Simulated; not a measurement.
# AlPt with Au on a Pt site: unfolded bands, part 3 of 3

Aim: the bands of AlPt with Au on a Pt site unfolded onto the small cell's zone, to see what the defect does to them. Spin–orbit coupling is left out of the bands throughout.

DFT, LDA, plane-wave PAW, default files, scalar-relativistic.

So far. Step 2 (The host crystal): At this lattice the functional leaves a pressure of -9.8 GPa, which narrows the bands against the functional's own equilibrium. At the Fermi level the DOS is 0.69 states/eV a cell, and on the broadened curves Pt 5d holds 42 % of the total there.

## (4) Unfolding onto the small cell (continued)

Shapes are the site's partial DOS without matrix elements, which overweights lines from ligand s bands. Table of intensity by emission energy less the core level's binding energy, zero at the Fermi level; read off at these points; values in % of the unpolarised maximum:

```
emission energy less the core level's binding energy (eV)  Pt L-beta5  Au L-beta5  Al K-beta  Al L2,3
                                                   -13.00        12.3        17.4       3.29     2.42
                                                   -12.50        13.8        19.8       4.30     3.62
                                                   -12.00        15.6        22.6       6.04     6.39
                                                   -11.50        17.6        26.0       9.20     12.5
                                                   -11.00        20.1        30.1       14.3     19.8
                                                   -10.50        23.1        35.0       20.9     26.4
                                                   -10.00        26.6        40.9       28.6     32.1
                                                    -9.50        30.8        47.9       37.1     39.0
                                                    -9.00        35.8        56.0       46.2     46.3
                                                    -8.50        41.5        65.0       55.9     59.5
                                                    -8.00        48.1        74.4       63.1     84.7
                                                    -7.62        53.6        81.5       65.2     99.8
                                                    -7.50        55.5        83.7       65.4     98.6
                                                    -7.00        63.5        91.7       69.9     69.3
                                                    -6.50        71.8        97.4       88.5     55.3
                                                    -6.00        80.2        99.9       99.8     40.4
                                                    -5.92        81.5       100.0       99.9     38.8
                                                    -5.50        88.0        99.0       95.1     28.6
                                                    -5.00        94.4        94.9       90.2     17.8
                                                    -4.50        98.6        88.6       93.3     13.6
                                                    -4.00       100.0        80.8       97.4     14.3
                                                    -3.50        98.1        72.5       95.4     13.6
                                                    -3.00        93.3        64.3       78.0     10.0
                                                    -2.50        86.2        56.5       61.7     8.14
                                                    -2.00        77.9        49.4       48.3     6.04
                                                    -1.50        69.3        43.1       50.1     5.13
                                                    -1.00        60.9        37.5       72.2     17.9
                                                    -0.72        56.4        34.7       79.8     28.7
                                                    -0.50        53.0        32.6       74.4     32.9
                                                     0.00        45.8        28.3       40.1     13.8
                                                     0.50        39.3        24.6       11.8    0.806
                                                     1.00        33.6        21.5       6.14    0.601
```

Sums over each group's atoms; left-over states aren't shared out by site. Site centres, by row:

```csv
group,element,shell,occupied states,centre of occupied part (eV),centre up to the window's top (eV)
Pt1,Pt,6s,2.182,-6.293,-3.941
Pt1,Pt,5d,27.35,-4.053,-3.847
Pt2,Pt,6s,2.109,-6.588,-3.938
Pt2,Pt,5d,27.34,-4.152,-3.935
Pt4,Pt,6s,0.711,-6.677,-4.262
Pt4,Pt,5d,9.117,-4.273,-4.067
Au5,Au,6s,0.8157,-6.483,-4.021
Au5,Au,5d,9.58,-5.677,-5.557
Al9,Al,3s,6.851,-7.063,-4.108
Al9,Al,3p,17.43,-4.993,-3.803
```

The broadened DOS, unweighted empty DOS by E, zero at the Fermi level; read off at these points:

| E (eV) | broadened DOS, unweighted empty DOS (states/eV/cell) |
| --- | --- |
| -0.93 | 4.2e-5 |
| -0.82 | 3.2e-4 |
| -0.72 | 0.00194 |
| -0.62 | 0.00963 |
| -0.53 | 0.0390 |
| -0.42 | 0.130 |
| -0.33 | 0.356 |
| -0.23 | 0.810 |
| -0.12 | 1.54 |
| -0.03 | 2.47 |
| 0.07 | 3.38 |
| 0.17 | 4.04 |
| 0.28 | 4.33 |
| 0.38 | 4.32 |
| 0.47 | 4.17 |
| 0.57 | 4.04 |
| 0.68 | 4.01 |
| 0.78 | 4.10 |
| 0.88 | 4.29 |
| 0.97 | 4.55 |
| 1.07 | 4.83 |
| 1.18 | 5.09 |
| 1.27 | 5.28 |
| 1.38 | 5.40 |
| 1.48 | 5.46 |
| 1.57 | 5.51 |
| 1.68 | 5.59 |
| 1.77 | 5.76 |
| 1.88 | 6.03 |

The spectra weight each projected shell by its atomic cross section (Dirac–Hartree–Slater) and angular factor, for unpolarised light with the analyser at 90° from the beam. Broadening, on top of any smearing of the DOS itself: a Gaussian of 0.1 eV and a Lorentzian of 0.1 eV plus 0.08 times the binding energy (full widths), Fermi edge at 77 K. Curves are cut 10 eV under the photon energy, above any shell that the free atom's threshold puts out of reach, or at the lower edge of the window: 11.2 eV at 21.2 eV, 13.4 eV at 40.8 eV, 13.4 eV at 250 eV, 13.4 eV at 1486.7 eV and 13.4 eV at 5950 eV. A star in tables and legends marks shells that hold the states left over by the projection (1.1 % of the filled ones), a stand-in for orbitals that the files don't project on. Dipole terms alone, which is rough above 3 keV; no background, satellites or final-state effects.

Share of each shell in the spectrum's area (%), by photon energy:

```
shell  21.2 eV  40.8 eV  250 eV  1486.7 eV  5950 eV
Pt 6s      0.1      0.0     2.9        0.9      2.1
Pt 5d     87.9     84.6    54.1       83.2     82.1
Au 5d     10.7     13.9     8.7       13.7     14.0
Al 3s      0.6      0.6    15.5        1.6      1.2
Al 3p      0.4      0.8    18.3        0.4      0.1
```

States with weight above 0.08 nearest the zero at Γ of the zone, within the window kept, -8.9 to 1.5 eV (levels that the program groups as degenerate share a row):

```
E (eV)  weight, total
 -6.31           0.83
 -5.63           0.99
 -5.35           0.16
 -4.96           0.12
 -2.90           2.24
 -2.63           0.56
```

States with weight above 0.08 nearest the zero at X of the zone, within the window kept, -8.9 to 1.5 eV (levels that the program groups as degenerate share a row):

```
E (eV)  weight, total
 -5.35           0.55
 -5.06           0.33
 -4.96           0.59
 -4.14           0.96
 -4.02           0.38
 -2.90           0.17
 -2.63           0.81
 -2.23           0.13
 -1.12           0.53
 -1.07           0.33
```

States with weight above 0.08 nearest the zero at M of the zone, within the window kept, -8.9 to 1.5 eV (levels that the program groups as degenerate share a row):

| E (eV) | weight, total |
| --- | --- |
| -4.96 | 0.31 |
| -4.02 | 0.61 |
| -3.76 | 0.96 |
| -3.30 | 1.00 |
| -3.16 | 1.00 |
| -2.23 | 0.35 |
| -1.49 | 0.28 |
| -1.47 | 0.33 |
| 0.54 | 0.33 |
| 0.71 | 0.66 |

States with weight above 0.08 nearest the zero at R of the zone, within the window kept, -8.9 to 1.5 eV (levels that the program groups as degenerate share a row):

| E (eV) | weight, total |
| --- | --- |
| -6.74 | 2.81 |
| -4.96 | 0.17 |
| -2.23 | 0.56 |
| -1.49 | 1.09 |
| -1.12 | 0.32 |
| 0.37 | 0.99 |

The largest force component on a free atom is 0.036 eV/Å, a little over the usual target of 0.03 eV/Å. At the Fermi level the DOS is 4.67 states/eV a cell, and on the broadened curves Al 3p holds 42 % of the total there.

## (5) What came out

```yaml
least_gap_of_the_main_run_on_its_meshes_and_path: under 0.05 eV or none
weight_of_the_stored_levels_near_the_edges_6_ev_each_way_at_most_held_by_levels_of_under_half_a_state: 43 %, in 12.5 levels a point
strongest_listed_peak_within_13_ev_of_the_zero_at_1486p7_ev: 3.5 eV binding, mostly Pt 5d
strongest_listed_peak_within_13_ev_of_the_zero_at_21p2_ev: 3.5 eV binding, mostly Pt 5d
pt_5d_centre_of_the_filled_part: -4.13 eV (9.1 states an atom)
```

In AlPt with Au on a Pt site, 37 % of the unfolded weight of the stored levels near the edges (6 eV each way at most) lies in levels of weight 0.8 or more, which follow one band of the small cell, and 43 % in levels under 0.5; close or degenerate levels can share a band's weight without a visible splitting, and the cell has no clear gap on its mesh. At 21.2 eV the valence spectrum has its highest listed peaks within 10.8 eV at 1.0 eV (Pt 5d), 3.5 eV (Pt 5d) and 5.0 eV (Pt 5d). At 1486.7 eV the valence spectrum has its highest listed peaks within 13 eV at 1.0 eV (Pt 5d), 3.5 eV (Pt 5d) and 5.0 eV (Pt 5d). The shell named is the one with most of the intensity, cross sections included, not always the one with most states there. The structure comes from a computed Materials Project entry, not from a measurement. Semilocal functionals put filled localised shells such as Au 5d too near the top of the filled states. Spin–orbit coupling is left out, which matters for the heavy atoms here. Point labels of the unfolded spectra are those of the small cell's ideal zone; band tables of other cells use their own zones, and a strained cell shifts the points a little. One cell of 16 atoms and one direction of each star were sampled; over many such cells the split levels would merge into broadened bands.

Measured cost of the runs behind these results (LDA, cutoff 420 eV), all on 4 threads of AMD EPYC 9R14 (Zen 4), shared host:

| run | formula | atoms | k-mesh | dense mesh | wall time |
| --- | --- | --- | --- | --- | --- |
| SCF, bands and DOS | AlPt | 2 | 12×12×12 | 18×18×18 | 7.8 s |
| relaxation of atoms | Al8Pt7Au | 16 | 6×6×6 | – | 9.6 s |
| SCF, states at listed k-points and DOS | Al8Pt7Au | 16 | 6×6×6 | – | 15 s |

[Logs are printed without paths, hosts, clocks, repeated set-up lines and the standing remarks that a program may print on its own settings, such as how far it seeks lower states.]

[Hosts, paths, dates, database ids (printed as entryN), source tags and the programs' standing remarks are cut or masked in the printed files.]

[Maps of the electrostatic potential energy from the program leave out the sawtooth potential of an applied field or a dipole correction, so their vacuum need not be flat; work functions include it.]
